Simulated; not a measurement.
**Formation energy and levels of the self-interstitial Br_i (9-fold void) in SrBr2 (Pnma)**

Wanted: the transition levels of a self-interstitial in SrBr2 (Pnma), from a cell of 72 host atoms with 1 Br put in.

Calculated with an electronic-structure code; place-levels on PBEsol runs: charge-transition levels and formation energies with image-charge correction and potential alignment at the atomic sites; PAW set soft_1.

## 1. The starting structure

The cell holds 73 atoms: 24 Sr and 49 Br. Its edges and angles: a = 11.228 Å, b = 14.057 Å, c = 15.403 Å, α = 90.0°, β = 90.0°, γ = 90.0°. It derives from SrBr2 (space group Pnma). Nearest the centre at fractional (0.345, 0.750, 0.435): Br73 at 0.00 Å, Br48 at 3.05 Å, Br72 at 3.05 Å, Sr26 at 3.07 Å, Sr50 at 3.07 Å, Br29 at 3.09 Å, Br53 at 3.09 Å, Br57 at 3.14 Å.

Screening for the image-charge correction: ε∞ = (3.26, 3.26, 3.29), ε0 = (6.43, 6.55, 6.35), from a response run on this crystal (DFPT, PBEsol) at that run's own cell.

The cell's shortest repeat is 11.2 Å.

## 2. Charge states

Levels follow from differences of total energies between charge states, each relaxed by itself.

Random displacements of about 0.05 Å break the site symmetry at the start, so that the relaxation can reach a distorted minimum if there is one. Forces are taken at one point at (¼, ¼, ¼). The cell holds 1 electron more than the neutral one, with a uniform background that keeps it neutral on the whole.

The sampling was tested on the host first: at the k-points planned (1x1x1 shifted 0.25 0.25 0.25) its energy lies 0.000 eV an atom from the dense-mesh value, under the bound of 0.02 eV set for this test; that bounds the host's error, not the defect's.

One of the inputs; charge, spin and start change from state to state.

qm1.relax/input.yaml reads:

```yaml
crystal:
  lattice:
    - [11.2283681, 0.0, 0.0]
    - [0.0, 14.05668842, 0.0]
    - [0.0, 0.0, 15.40337918]
  atoms:
    - { symbol: Sr, position: [0.83182333, 0.08333333, 0.06814248] }
    - { symbol: Sr, position: [0.16817667, 0.25, 0.43185752] }
[... 6 atom lines left out ...]
    - { symbol: Br, position: [0.62491414, 0.08333333, 0.4400359] }
[... 16 atom lines left out ...]
    - { symbol: Sr, position: [0.16817667, 0.58333333, 0.43185752] }
[... 1 atom line left out ...]
    - { symbol: Sr, position: [0.66817667, 0.58333333, 0.31814248] }
    - { symbol: Br, position: [0.39045606, 0.58333333, 0.3088114] }
[... 3 atom lines left out ...]
    - { symbol: Br, position: [0.62491414, 0.41666667, 0.4400359] }
[... 1 atom line left out ...]
    - { symbol: Br, position: [0.89045606, 0.58333333, 0.4411886] }
[... 12 atom lines left out ...]
    - { symbol: Br, position: [0.37508586, 0.58333333, 0.5599641] }
[... 1 atom line left out ...]
    - { symbol: Sr, position: [0.16817667, 0.91666667, 0.43185752] }
    - { symbol: Sr, position: [0.33182333, 0.75, 0.18185752] }
    - { symbol: Sr, position: [0.66817667, 0.91666667, 0.31814248] }
    - { symbol: Br, position: [0.39045606, 0.91666667, 0.3088114] }
    - { symbol: Br, position: [0.60954394, 0.75, 0.1911886] }
    - { symbol: Br, position: [0.12491414, 0.75, 0.3099641] }
[... 1 atom line left out ...]
    - { symbol: Br, position: [0.62491414, 0.75, 0.4400359] }
[... 1 atom line left out ...]
    - { symbol: Br, position: [0.89045606, 0.91666667, 0.4411886] }
[... 3 atom lines left out ...]
    - { symbol: Sr, position: [0.33182333, 0.75, 0.68185752] }
[... 2 atom lines left out ...]
    - { symbol: Br, position: [0.60954394, 0.75, 0.6911886] }
[... 1 atom line left out ...]
    - { symbol: Br, position: [0.10954394, 0.75, 0.5588114] }
[... 3 atom lines left out ...]
    - { symbol: Br, position: [0.37508586, 0.91666667, 0.5599641] }
    - { symbol: Br, position: [0.345408, 0.75, 0.435456] }
  host:
    repeats: [1, 3, 2]
    atoms:
      - { symbol: Sr, position: [0.83182333, 0.25, 0.13628497] }
      - { symbol: Sr, position: [0.16817667, 0.75, 0.86371503] }
      # ... 10 more atoms of the perfect host
total_charge: -1
basis:
  ecutwfc: 420
  xc_grid: 2
hamiltonian:
  xc: pbesol
  pseudopotentials: { kind: paw, paw: { folder: soft_1 }, xc_functional: pbe }
kpoints:
  mp_grid: { grid: [1, 1, 1], shift: [0.25, 0.25, 0.25] }
scf:
  occupations: { method: fixed }
  max_iter: 60
output:
  forces: true
  charged_corrections:
    epsilon: [3.26, 3.26, 3.29]
    static_epsilon: [6.43, 6.55, 6.35]
    defect_position: [0.345408, 0.75, 0.435456]
relax:
  f_tol: 0.02
  max_steps: 80
  random_displacement: { amplitude: 0.05, seed: 40 }
checkpoint:
  write: "../qm1.relax.run"
  compress: false
  write_wavefunctions: true
  write_every: 100000
```

Run with:

```
> dft run input.yaml --threads 4 --pin off --max-ram 15073MiB --backend cpu --events-out ev --progress --plain --runs-dir out
```

Defect states can disperse in a cell of this size, so the energy is taken again at a 2×2×2 shifted mesh, on the relaxed structure.

The run of this state that the levels use, under PBEsol:

qm1.point/input.yaml reads:

```yaml
crystal:
  checkpoint: "../qm1.relax.run"
  host: checkpoint
total_charge: -1
basis:
  ecutwfc: 420
  xc_grid: 2
hamiltonian:
  xc: pbesol
  pseudopotentials: { kind: paw, paw: { folder: soft_1 }, xc_functional: pbe }
kpoints:
  mp_grid: { grid: [2, 2, 2], shift: [0.5, 0.5, 0.5] }
scf:
  occupations: { method: fermi_dirac, width: 0.01 }
  max_iter: 60
output:
  forces: true
  eigenvalues: true
  charged_corrections:
    epsilon: [3.26, 3.26, 3.29]
    static_epsilon: [6.43, 6.55, 6.35]
    defect_position: [0.345408, 0.75, 0.435456]
  eigenstates: { localisation: true }
  populations: true
  band_densities: [{ bands: [v1, v1] }, { bands: [c1, c1] }]
  write_density: true
  write_potential: true
  volumetric_format: npy
  elf: true
checkpoint:
  read: "../qm1.relax.run"
  write: "../qm1.point.run"
  compress: false
  write_wavefunctions: false
  write_every: 100000
```

Relaxations under PBEsol at one point at (¼, ¼, ¼); times on 4 threads of Intel Xeon Platinum 8259CL at 2.50GHz (Skylake/Cascade Lake), shared host:

```csv
charge,moment (μB),occupations,outcome,steps,largest displacement against the far atoms (Å),time
−1,0,fixed,converged,6,0.41,3.1 min
0,1,fixed,converged,7,0.40,7.9 min
+1,0,fixed,not converged,-,-,1.7 min
+1,0,fermi-dirac,converged,17,0.66,9.2 min
+1,2,fixed,converged,10,0.34,12 min
```

Single points under PBEsol at a 2×2×2 shifted mesh; times on 4 threads of Intel Xeon Platinum 8259CL at 2.50GHz (Skylake/Cascade Lake), shared host:

```csv
charge,moment (μB),occupations,outcome,time
−1,0,fermi-dirac,converged,4.5 min
0,1,fermi-dirac,converged,7.1 min
+1,0,fermi-dirac,converged,4.1 min
+1,2,fermi-dirac,converged,7.5 min
```

Distances (Å) from Br73 to the nearest atoms after relaxation with PBEsol:

```csv
charge,moment (μB),1.,2.,3.,4.,5.,6.
−1,0,Sr 2.97,Sr 2.97,Sr 3.17,Br 3.27,Br 3.27,Br 3.36
0,1,Br 2.94,Sr 3.03,Sr 3.04,Br 3.23,Br 3.23,Br 3.30
+1,0,Br 2.49,Br 2.65,Br 3.15,Br 3.16,Sr 3.29,Sr 3.29
+1,2,Br 2.92,Br 3.03,Br 3.10,Br 3.13,Sr 3.22,Br 3.28
```

## 3. Levels against the band edges, PBEsol

A charged cell interacts with its images and the background, and its potential has another zero than the host's. place-levels removes the first by a point-charge model, screened by the static dielectric constant since the ions have relaxed around the charge, and the second by comparing potentials at atoms far from the defect.

The host is a run of the defect-free crystal in the same cutoffs, grids and k-points, so that basis and sampling errors cancel in part in the differences. The host is run in a cell of 12 atoms on a matching mesh. Its band edges are searched through the zone by a band path, so the gap is smaller than, or equal to, that on the mesh. Chemical potentials are energies per atom of Br (solid Br2 (Cmce)), run with the same functional and cutoff.

levels.point.yaml reads:

```yaml
host:
  run: host.point.run
states: [qm1.point.run, q0_M1.point.run, qp1.point.run, qp1_M2.point.run]
geometry_from:
  qm1.point.run: qm1.relax.run
  q0_M1.point.run: q0_M1.relax.run
  qp1.point.run: qp1.relax_smeared.run
  qp1_M2.point.run: qp1_M2.relax.run
  host.point.run: host.relax.run
chemical_potentials:
  Br:
    energy: -2736.484622
    dataset: "<sha256 of the dataset>"
epsilon: [3.26, 3.26, 3.29]
static_epsilon: [6.43, 6.55, 6.35]
vertical:
  - { from: qm1.point.run, to: qm1.point_neutral.run }
  - { from: qp1.point.run, to: qp1.point_neutral.run }
  - { from: qp1_M2.point.run, to: qp1_M2.point_neutral.run }
```

Run with:

```
> dft place-levels levels.point.yaml -- --threads 4 --pin off --max-ram 15073MiB
```

Numbers of over 12 decimals in the logs are rounded to 6 here.

What it wrote:

```text
[... repeated set-up lines and file paths are left out, and long positions are rounded to six places ...]
(+1/0) 0.491 eV above the valence edge, 3.933 eV under the conduction edge
(0/-1) 0.954 eV above the valence edge, 3.470 eV under the conduction edge
formation energy of charge +1: +0.658 eV with the Fermi level at the valence edge
formation energy of charge 0: +1.149 eV with the Fermi level at the valence edge
formation energy of charge -1: +2.103 eV with the Fermi level at the valence edge
vertical -1 to 0: no energy, since no alignment is typed
  the change from vertical[0].from (qm1.point.run) to vertical[0].to (qm1.point_neutral.run): by its potential at epsilon [3.26, 3.26, 3.29] it stands at 0.332 0.750 0.459, with an rms radius of about 4.2 Å (2.2 2.5 2.6 Å across the planes of the cell's [...]
vertical +1 to 0: no energy, since no alignment is typed
  the change from vertical[1].from (qp1.point.run) to vertical[1].to (qp1.point_neutral.run): by its spins about the atoms it stands at 0.367 0.750 0.395, with an rms radius of about 2.4 Å (2.0 0.8 1.0 Å across the planes of the cell's vectors); [...]
vertical +1 to 0: no energy, since no alignment is typed
  the change from vertical[2].from (qp1_M2.point.run) to vertical[2].to (qp1_M2.point_neutral.run): by its potential at epsilon [3.26, 3.26, 3.29] it stands at 0.363 0.737 0.398, with an rms radius of about 3.2 Å (2.0 1.8 1.7 Å across the planes of the cell's [...]
  edges by pbesol, gap 4.424 eV; the host is sampled to repeats of 35.98 Å
  the defect's cells are sampled to repeats of 35.98 Å, like sampling
  charge +1: -218057.8234 eV with its correction of +0.329 eV, at epsilon [6.43, 6.55, 6.35], aligned at sites: +0.0999 eV, mean over 57 atomic sites at or beyond 5.61 Å from the defect at [0.3454, 0.7500, 0.4355], with -0.021652 for the charge's moments and [...]
  charge 0: +0.000 eV for its dipole among its images, +0.000 omitted
  charge -1: -218050.6939 eV with its correction of +0.100 eV, at epsilon [6.43, 6.55, 6.35], aligned at sites: +0.1296 eV, mean over 57 atomic sites at or beyond 5.61 Å from the defect at [0.3454, 0.7500, 0.4355], with -0.022714 for the charge's moments and [...]
  charge +1: states[3] (qp1_M2.point.run) stands 0.454 eV higher, with a moment of 2.00 μB against 0.00
  of states[2] (qp1.point.run): it parts from the run at its places by a charge that spreads by about 2 Å along one vector (1.9 Å or more is wide), by the spins about the atoms, where the cell does not tell a trapped carrier from a band state. [...]
  of states[1] (q0_M1.point.run): its displacements don't fall off away from the defect: farther atoms stand 0.03 Å off the host's places. [...]
  of states[0] (qm1.point.run): it parts from the run at its places by a charge that spreads by about 2.2 Å along one vector (1.9 Å or more is wide), by its potential at epsilon [3.26, 3.26, 3.29], taken for that of held ions (one typed too small widens it), [...]
  of states[3] (qp1_M2.point.run): it parts from the run at its places by a charge that spreads by about 2 Å along one vector (1.9 Å or more is wide), by its potential at epsilon [3.26, 3.26, 3.29], taken for that of held ions (one typed too small widens it), [...]
  of vertical[0].from (qm1.point.run): it parts from the run at its places by a charge that spreads by about 2.2 Å along one vector (1.9 Å or more is wide), by its potential at epsilon [3.26, 3.26, 3.29], taken for that of held ions (one typed too small [...]
  vertical[0].to (qm1.point_neutral.run): levels filled in part (TS 0.017 eV): its energy is of no whole electron's
  of vertical[1].from (qp1.point.run): its displacements don't fall off away from the defect: farther atoms stand 0.062 Å off the host's places. [...]
  of vertical[1].to (qp1.point_neutral.run): its displacements don't fall off away from the defect: farther atoms stand 0.062 Å off the host's places. [...]
  of vertical[2].from (qp1_M2.point.run): stability_check_not_made; [...]
  of vertical[2].to (qp1_M2.point_neutral.run): it set out from the moments of a save, which an earlier run chose (saved_moments_taken)
```

Elapsed: 0.72 s, on 4 threads of Intel Xeon Platinum 8259CL at 2.50GHz (Skylake/Cascade Lake), shared host.

Levels between the charges placed, in eV above the valence top:

```csv
,gap (eV),(+1/0),(0/−1)
PBEsol,4.42,0.49,0.95
```

Corrections by state:

```csv
charge,moment (μB),image terms and alignment (eV),band filling (eV),ε used,"over the lowest of its charge, as the program ranks them, band filling apart (eV)"
+1,0.0,0.329,-,"principal values (6.35, 6.43, 6.55)",0.000
0,1.0,0.000,-,-,0.000
−1,0.0,0.100,-,"principal values (6.35, 6.43, 6.55)",0.000
+1,2.0,0.315,-,"principal values (6.35, 6.43, 6.55)",0.454
```

The charged structures listed were also run neutral, and place-levels reads from each pair, by the potential or the spins, how wide the charge is by which they differ; that can be the carrier of either run.

```csv
charge,rms radius (Å),spread where it is widest against the cell (Å),wide from (Å),reading
+1,2.4,1.99,1.94,wide
−1,4.2,2.16,1.94,wide
```

The neutral runs of these pairs need not share the spin of the lowest neutral state, and very wide values only mean spread over the cell.

From the program's caveats on the states, each cut to its opening words:

- charge +1: it parts from the run at its places by a charge that spreads by about 2 Å along one vector (1.9 Å or more is wide), by the spins about the atoms, where the [...]
- charge +1: its displacements don't fall off away from the defect: farther atoms stand 0.062 Å off the host's places
- charge 0 (1 μB): its displacements don't fall off away from the defect: farther atoms stand 0.03 Å off the host's places
- charge 0 (1 μB), +1 (2 μB): flagged: stability check not made
- charge −1: it parts from the run at its places by a charge that spreads by about 2.2 Å along one vector (1.9 Å or more is wide), by its potential at epsilon [3.26, 3.26, [...]
- charge −1: its alignment with the host at atomic sites is doubtful: the mean over the far sites moves by +0.0513 eV from their farther parts to their nearer, more than [...]
- charge +1 (2 μB): it parts from the run at its places by a charge that spreads by about 2 Å along one vector (1.9 Å or more is wide), by its potential at epsilon [3.26, 3.26, [...]

The host's formation energy from the elements is -2.143 eV per atom; it sets how far the chemical potentials can move.

Limit set by the element alone; other compounds of these elements are not counted. Chemical potentials from the elements' reference states: Br 0.00 eV, Sr -6.43 eV. Formation energies (Br-rich), with the Fermi level at the valence top and at the conduction bottom (gap 4.42 eV):

```csv
charge,at valence top (eV),at conduction bottom (eV),correction included (eV)
+1,0.66,5.08,0.33
0,1.15,1.15,0.00
−1,2.10,-2.32,0.10
```

```tsv
Fermi level (eV)	lowest formation energy (eV)
0.00	0.66
0.40	1.06
0.80	1.15
1.21	0.90
1.61	0.50
2.01	0.09
2.41	-0.31
2.82	-0.71
3.22	-1.12
3.62	-1.52
4.02	-1.92
4.42	-2.32
```

Limit set by the element alone; other compounds of these elements are not counted. Chemical potentials from the elements' reference states: Sr 0.00 eV, Br -3.21 eV. Formation energies (Sr-rich), with the Fermi level at the valence top and at the conduction bottom (gap 4.42 eV):

```csv
charge,at valence top (eV),at conduction bottom (eV),correction included (eV)
+1,3.87,8.30,0.33
0,4.36,4.36,0.00
−1,5.32,0.89,0.10
```

| Fermi level (eV) | lowest formation energy (eV) |
| --- | --- |
| 0.00 | 3.87 |
| 0.40 | 4.27 |
| 0.80 | 4.36 |
| 1.21 | 4.11 |
| 1.61 | 3.71 |
| 2.01 | 3.31 |
| 2.41 | 2.90 |
| 2.82 | 2.50 |
| 3.22 | 2.10 |
| 3.62 | 1.70 |
| 4.02 | 1.29 |
| 4.42 | 0.89 |

## 4. Outcome

- gap of the host: 4.42 eV (PBEsol)
- level (plus 1/0): 0.49 eV above the valence top
- level (0/minus 1): 0.95 eV above the valence top
- lowest of the charges placed, just above the valence top (0.02 eV): +1
- lowest of the charges placed, just below the conduction bottom (0.02 eV): −1
- lowest formation energy at mid-gap of the charges run, Br-rich: -0.11 eV
- lowest formation energy at mid-gap of the charges run, Sr-rich: 3.10 eV

What this shows: Of the charges placed (−1, 0 and +1), the lowest changes at 0.49 eV (+1/0) and 0.95 eV (0/−1) above the valence top, in a gap of 4.42 eV. Charges above +1 and below −1 were not placed, so these runs say nothing of levels that involve them. States placed: +1 at 0 μB and 2 μB; 0 at 1 μB; −1 at 0 μB. Other spin states or structures, where not listed, weren't placed. The program doubts the alignment of potentials for at least one state, a sign that the cell is small. Keep in mind: PBEsol makes the gap too small and tends to spread out bound carriers.

[Logs are printed without paths, hosts, clocks, repeated set-up lines and the standing remarks that a program may print on its own settings, such as how far it seeks lower states.]

[Hosts, paths, dates, database ids (printed as entryN), source tags and the programs' standing remarks are cut or masked in the printed files.]

[Where a table of states has a column of steps, it counts the stored structures, which are thinned; the runs took as many ionic steps or more.]

[A defect's name tells the site on which it was built; relaxed atoms can leave that site.]

[For some hosts the program warned that the k-mesh of the response run may be too coarse for force constants and the static dielectric constant; such warnings are not shown here.]
